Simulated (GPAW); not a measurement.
# Bilayer T-PtS2: surface electronic structure

Aim: the bands that angle-resolved photoemission would see on bilayer T-PtS2, and the vacuum level. Spin–orbit coupling is left out of the bands unless a step names it.

Calculated with GPAW 26.7.0; DFT, PBEsol, PAW datasets of GPAW, plane waves, scalar-relativistic.

Most raw output is cut from this account.

### Step 1. The starting structure

Symmetry: P-3m1, No. 164, trigonal system. The conventional cell has a = 3.543 Å, b = 3.543 Å, c = 5.039 Å, α = 90.00°, β = 90.00°, γ = 120.00°. Nearest to Pt lie 6 S at 2.34 Å. S has 3 Pt at 2.34 Å nearest. Farther neighbours and most contacts between anions are not listed.

As a file:

```cif
data_structure
_symmetry_space_group_name_H-M 'P 1'
_symmetry_Int_Tables_number 1
_cell_length_a 3.5432
_cell_length_b 3.5432
_cell_length_c 5.0388
_cell_angle_alpha 90.000
_cell_angle_beta 90.000
_cell_angle_gamma 120.000
_cell_volume 54.78
loop_
_atom_site_label
_atom_site_type_symbol
_atom_site_fract_x
_atom_site_fract_y
_atom_site_fract_z
_atom_site_occupancy
Pt1 Pt 0.00000 0.00000 0.00000 1
S2 S 0.66667 0.33333 0.77300 1
S3 S 0.33333 0.66667 0.22700 1
```

### Step 2. The crystal that the slab is cut from

The crystal itself, as given and without relaxation, is the reference for what the surface changes.

The input, run.py:

```python
import json
import numpy as np
from ase import Atoms
from ase.parallel import paropen
from gpaw import GPAW, PW, FermiDirac, Mixer, MixerDif, setup_paths

setup_paths.insert(0, '.')
atoms = Atoms(['Pt', 'S', 'S'],
              cell=[[3.5432, 0.0, 0.0], [-1.7716, 3.068501, 0.0], [0.0, 0.0, 5.0388]],
              scaled_positions=[[0.0, 0.0, 0.0], [0.666667, 0.333333, 0.773], [0.333333, 0.666667, 0.227]],
              pbc=(True, True, True))
params = dict(mode=PW(420),
              xc='PBEsol',
              kpts={'size': (6, 6, 6), 'gamma': True},
              occupations=FermiDirac(0.02),
              nbands=-4,
              maxiter=200,
              txt='gs.txt')
atoms.calc = calc = GPAW(**params)
atoms.get_potential_energy()
ef = calc.get_fermi_level()
nk, ns = len(calc.get_ibz_k_points()), calc.get_number_of_spins()
out = dict(free=atoms.get_potential_energy(force_consistent=True), ef=ef, nel=calc.get_number_of_electrons(), cell=atoms.cell[:], frac=atoms.get_scaled_positions(wrap=False),
           eig=[[calc.get_eigenvalues(k, s) for k in range(nk)] for s in range(ns)], forces=atoms.get_forces(apply_constraint=False))
with paropen('out.json', 'w') as f:
    json.dump(out, f, default=lambda a: a.tolist())
```

Command:

```
> gpaw-setup -f PBEsol Pt > setup.log
> gpaw-setup -f PBEsol S > setup.log
> OMP_NUM_THREADS=1 mpirun -n 4 gpaw python run.py > run.log
```

The job ended after 8.6 s (4 MPI ranks of Intel Xeon 6975P-C (Granite Rapids), shared host; 33 s of CPU time).

A gap read on the k-mesh alone can miss the band edges.

Numbers from this step:

| Property | Result |
| --- | --- |
| free energy | -17.13 eV |
| Fermi energy | 7.761 eV |
| gap on the k-mesh | 0.8289 eV |

At this level the gap is 0.83 eV on the k-mesh of the self-consistent run, which can miss the band edges.

### Step 3. Relaxing the atoms

System of this step: PtS2. The cell holds 6 atoms: 4 S and 2 Pt. Its edges and angles: a = 3.543 Å, b = 3.543 Å, c = 22.326 Å, α = 90.0°, β = 90.0°, γ = 120.0°. It derives from PtS2. How the cell was made: sheets cut from a layered crystal; 2 sheets. Regions: L1, 1 atom (1 S); L2, 1 atom (1 Pt); L3, 1 atom (1 S); mid, 1 atom (1 S); rest, 2 atoms (1 Pt and 1 S). Vacuum lies along c.

Levels and vacuum steps follow bond lengths, so the atoms are relaxed first.

The input, run.py:

```python
import json
import numpy as np
from ase import Atoms
from ase.parallel import paropen
from gpaw import GPAW, PW, FermiDirac, Mixer, MixerDif, setup_paths
from ase.constraints import FixAtoms
from ase.optimize import BFGS

setup_paths.insert(0, '.')
atoms = Atoms(['S', 'Pt', 'S', 'S', 'Pt', 'S'],
              cell=[[3.5432, 0.0, 0.0], [-1.7716, 3.068501, 0.0], [0.0, 0.0, 22.326415]],
              scaled_positions=[[0.333333, 0.666667, 0.664075], [0.0, 0.0, 0.612844], [0.666667, 0.333333, 0.561613], [0.333333, 0.666667, 0.438387], [0.0, 0.0, 0.387156], [0.666667, 0.333333, 0.335925]],
              pbc=(True, True, True))
params = dict(mode=PW(420),
              xc='PBEsol',
              kpts={'size': (6, 6, 1), 'gamma': True},
              occupations=FermiDirac(0.02),
              nbands=-8,
              maxiter=200,
              txt='gs.txt',
              mixer=Mixer(0.05, 8, 80))
atoms.calc = calc = GPAW(**params)
opt = BFGS(atoms, trajectory='relax.traj', logfile='relax.log')
done = opt.run(fmax=0.03, steps=45)
atoms.get_potential_energy()
ef = calc.get_fermi_level()
nk, ns = len(calc.get_ibz_k_points()), calc.get_number_of_spins()
out = dict(free=atoms.get_potential_energy(force_consistent=True), ef=ef, nel=calc.get_number_of_electrons(), cell=atoms.cell[:], frac=atoms.get_scaled_positions(wrap=False),
           eig=[[calc.get_eigenvalues(k, s) for k in range(nk)] for s in range(ns)], forces=atoms.get_forces(apply_constraint=False), done=bool(done))
out['v'] = calc.get_electrostatic_potential().mean(axis=(0, 1))
with paropen('out.json', 'w') as f:
    json.dump(out, f, default=lambda a: a.tolist())
```

Command:

```
> gpaw-setup -f PBEsol S > setup.log
> gpaw-setup -f PBEsol Pt > setup.log
> OMP_NUM_THREADS=1 mpirun -n 4 gpaw python run.py > run.log
```

Wall time 61 s (4 MPI ranks).

Relaxation path:

```
step  energy less that of the first step (eV)  largest force (eV/Å)
   1                                   0.0000                1.0187
   2                                  -0.0485                0.8206
   3                                  -0.1367                0.0604
   4                                  -0.1369                0.0454
   5                                  -0.1370                0.0585
   6                                  -0.1371                0.0240
```

The atoms that moved most (Å):

| atom | dx | dy | dz | length |
| --- | --- | --- | --- | --- |
| S1 | 0.000 | 0.000 | 0.072 | 0.072 |
| S6 | 0.000 | 0.000 | -0.072 | 0.072 |
| S4 | 0.000 | 0.000 | 0.070 | 0.070 |
| S3 | 0.000 | 0.000 | -0.070 | 0.070 |
| Pt2 | 0.000 | 0.000 | -0.007 | 0.007 |
| Pt5 | 0.000 | 0.000 | 0.007 | 0.007 |

Final coordinates:

```xyz
6
Lattice="3.5432 0.0000 0.0000 -1.7716 3.0685 0.0000 0.0000 0.0000 22.3264" Properties=species:S:1:pos:R:3
S     0.0000    2.0457   14.8984
Pt    0.0000    0.0000   13.6757
S     1.7716    1.0228   12.4692
S     0.0000    2.0457    9.8573
Pt    0.0000    0.0000    8.6507
S     1.7716    1.0228    7.4280
```

Numbers from this step:

```
free energy                                                         : -34.35 eV
Fermi energy                                                        : 0.5500 eV
gap on the k-mesh                                                   : 1.231 eV
ionisation potential, upper face                                    : 5.761 eV
upper vacuum level less the lowest empty level (Kohn–Sham affinity) : 4.530 eV
ionisation potential, lower face                                    : 5.761 eV
```

The relaxation ends 23 meV an atom lower, with a reported largest force of 0.024 eV/Å.

### Step 4. Bands by layer

This is the main run. States are solved along the surface zone's path and weighed by where they lie along the normal, since photoemission sees the top layers.

The input, run.py:

```python
import json
import numpy as np
from ase import Atoms
from ase.parallel import paropen
from gpaw import GPAW, PW, FermiDirac, Mixer, MixerDif, setup_paths

setup_paths.insert(0, '.')
atoms = Atoms(['S', 'Pt', 'S', 'S', 'Pt', 'S'],
              cell=[[3.5432, 0.0, 0.0], [-1.7716, 3.068501, 0.0], [0.0, 0.0, 22.326415]],
              scaled_positions=[[0.333332, 0.666664, 0.667299], [0.0, 0.0, 0.612536], [0.666668, 0.333337, 0.558493], [0.333332, 0.666663, 0.441507], [-0.0, -0.0, 0.387464], [0.666668, 0.333336, 0.332701]],
              pbc=(True, True, True))
params = dict(mode=PW(420),
              xc='PBEsol',
              kpts={'size': (12, 12, 1), 'gamma': True},
              occupations=FermiDirac(0.02),
              nbands=-8,
              maxiter=200,
              txt='gs.txt',
              mixer=Mixer(0.05, 8, 80))
atoms.calc = calc = GPAW(**params)
atoms.get_potential_energy()
ef = calc.get_fermi_level()
nk, ns = len(calc.get_ibz_k_points()), calc.get_number_of_spins()
out = dict(free=atoms.get_potential_energy(force_consistent=True), ef=ef, nel=calc.get_number_of_electrons(), cell=atoms.cell[:], frac=atoms.get_scaled_positions(wrap=False),
           eig=[[calc.get_eigenvalues(k, s) for k in range(nk)] for s in range(ns)], forces=atoms.get_forces(apply_constraint=False))
out['v'] = calc.get_electrostatic_potential().mean(axis=(0, 1))
out['site_potential'] = calc.get_atomic_electrostatic_potentials()
dos = calc.dos(shift_fermi_level=False)
e = ef + np.arange(-30, 12, 0.05)
out['e'], out['dos'] = e - ef, dos.raw_dos(e, width=0.12)
kpts = [[0.333333, 0.333333, 0.0], [0.316667, 0.316667, 0.0], [0.3, 0.3, 0.0], [0.283333, 0.283333, 0.0], ..., [0.35, 0.3, 0.0]]  # list cut here
bands = calc.fixed_density(kpts=kpts, symmetry='off', txt='bands.txt', convergence={'bands': -2})
out['band_e'] = [[bands.get_eigenvalues(k, s) for k in range(len(kpts))] for s in range(ns)]
bands.write('bands.gpw', mode='all')
with paropen('out.json', 'w') as f:
    json.dump(out, f, default=lambda a: a.tolist())
```

Elapsed: 1.7 min, on 4 MPI ranks.

Numbers from this step:

| Property | Result |
| --- | --- |
| Fermi energy | 0.6047 eV |
| gap on the k-mesh | 0.8765 eV |
| ionisation potential, upper face | 5.661 eV |
| upper vacuum level less the lowest empty level (Kohn–Sham affinity) | 4.785 eV |
| ionisation potential, lower face | 5.661 eV |

A(k,E), total over k along the path and E. Zero: valence-band maximum.

Ten even steps from '_' (0.08 eV⁻¹) to '@' (6.42 eV⁻¹), each cell a mean:
```
____________________..::--::..________....::::::..__________
____________________________________________________________
____________________________________________________________
______________________......________________________________
__________________::--++**++==::::....::::--------::....____
----------::::--======::..::--==------==============--------
----------==++==--::..________::--::::::::..______..--==----
..................______________....::..______________......
________________......______......__________________________
________....::::::::::::::::::::::::....____________________
....::::::--==++****************##**==::::..________........
++==--::::==++++==----++**++------++##**--::::..::----==++++
::--====++==::....::==------==--......==**++----========--::
::::--++==::::::----..........::----::::==**%%%%**==--::::::
++****==----::::..................::::----==##@@@@####****++
==--........__....--++******++==::::::::--==::::::==--::--==
##**++==------++**++--::..::--==++==------::::::--==++****##
::::==++****++==::..__________..::----------======++++--::::
..::--========--::::..........::::--====----------::--==::..
##**++====++++++==--------------==++****++====--------==**##
++++++++++======**##%%%%%%%%%%##**++====--............--++++
__......______..........................::--::::::----::..__
```
Columns: k along the path (Å⁻¹) from 0 to 2.80; rows upwards: E (eV) from -7.24 to 4.93.

A(k,E), top over k along the path and E. Zero: valence-band maximum.

Ten even steps from '0' (0.03 eV⁻¹) to '9' (2.35 eV⁻¹), each cell a mean:
```
000000000002221000011222100000
000000000000000000000000000000
000000000000000000000000000000
000000000001110000000000000000
000000000134443211112233321100
223332223331113322233333343222
332223433200000122112100012333
111111110000000001110000000011
000000001110000100000000000000
000011222111111122100000000000
112222456655555665321100000111
543224543334553334653211123455
233444211233223211135533444332
123542223211111222223688642211
456433221011111011223479987654
321110011356775422223422242233
765432346532223453332222235667
223555542100000123333344454322
113344432211111223443322222321
664445554433333345555433333356
444444445788888764432110011244
001000001111111111012322223210
```
Columns: k along the path (Å⁻¹) from 0 to 2.80; rows upwards: E (eV) from -7.24 to 4.93.

A(k,E), middle over k along the path and E. Zero: valence-band maximum.

Ten even steps from '_' (0.02 eV⁻¹) to '@' (1.87 eV⁻¹), each cell a mean:
```
______________________::--::..________..::::::::::__________
____________________________________________________________
____________________________________________________________
____________________..::--::..________________..____________
____....________..--++%%%%%%**==--::::----====++==--::....__
==========----==******--::--++++======++++++++++****==--====
========++******++--..______..--++--::::::::......::==++====
::::::::::....::....____________..::::..______________....::
______________....::::......::::....________________________
______....::::--------======--------::..____________________
....::------==**##%%%%@@@@@@%%%%%%##++--::..________........
++==--::::++####++====******====++**@@##==----::--========++
----====**++--....--**++==++**==::..::++##++--::----====----
----==**++::::--====::......::==++--::::==##%%##++==--::::--
++**++--::::::::..................::--====++%%@@@@********++
==--..............--==++++++==--::::::::--==::::--++--::--==
****++========++##++--......::==++------------======********
::::==********++::..__________..::====--------====++++==::::
..::==++++++==--::::..........::::--==========++========::..
####++====++++++==----::::::----==++**##**++==========++####
%%##******++++++****##########****++====--::........::==**##
..........__............................::----::----==--....
```
Columns: k along the path (Å⁻¹) from 0 to 2.80; rows upwards: E (eV) from -7.24 to 4.93.

Peaks of A(k,E) at the labelled points: for each region the eleven nearest the zero at most, each over 6 % of that point's highest, and the highest may be left out; weight and spread sum the levels within three half widths or 0.3 eV, so near peaks share levels. Peaks of the spectral function, the first 40 of 72 rows:

```csv
point,weight on,E (eV),A (1/eV),weight near the peak,rms spread of levels (eV)
K,total,-6.14,7.655,6,0.124
K,total,-4.28,6.345,4,0.052
K,total,-3.34,5.121,4,0.238
K,total,-2.82,2.524,4,0.238
K,total,-1.64,4.502,4,0.144
K,total,-1.42,4.473,4,0.144
K,total,1.14,3.485,2,0
K,total,1.84,3.467,2,0
K,top,-6.1,2.493,1.951,0.127
K,top,-4.26,2.276,1.44,0.052
K,top,-3.32,1.794,1.312,0.217
K,top,-2.84,0.745,1.312,0.217
K,top,-1.42,1.658,1.442,0.144
K,top,1.14,1.166,0.673,0
K,top,1.84,1.056,0.603,0
K,middle,-6.18,2.856,2.097,0.105
K,middle,-4.28,1.798,1.12,0.051
K,middle,-3.34,1.535,1.376,0.268
K,middle,-2.82,1.04,1.376,0.268
K,middle,-1.66,1.375,1.116,0.142
K,middle,1.14,1.153,0.653,0
K,middle,1.84,1.356,0.794,0
Γ,total,-6.48,8.111,5,0.007
Γ,total,-5.74,2.224,1,0
Γ,total,-3.74,6.511,4,0.006
Γ,total,-2.16,2.212,1,0
Γ,total,-1.48,4.477,6,0.231
Γ,total,-1.04,6.467,6,0.231
Γ,total,-0.38,2.323,3,0.285
Γ,total,2.42,4.343,4,0.148
Γ,total,2.64,4.343,4,0.148
Γ,total,4.82,2.816,2,0.08
Γ,top,-6.48,2.995,1.847,0.007
Γ,top,-5.74,0.808,0.361,0
Γ,top,-3.74,2.55,1.573,0.006
Γ,top,-2.14,0.599,0.238,0
Γ,top,-1.48,1.641,1.933,0.242
Γ,top,-1.04,1.876,1.933,0.242
Γ,top,-0.38,0.608,0.824,0.276
Γ,top,2.42,1.248,1.141,0.148
```

[end of part 1 of 2]

[Logs are printed without paths, hosts, clocks, repeated set-up lines and the standing remarks that a program may print on its own settings, such as how far it seeks lower states.]

[Hosts, paths, dates, database ids (printed as entryN), source tags and the programs' standing remarks are cut or masked in the printed files.]

[Maps of the electrostatic potential energy from the unnamed code leave out the sawtooth potential of an applied field or a dipole correction, so their vacuum need not be flat; work functions include it.]
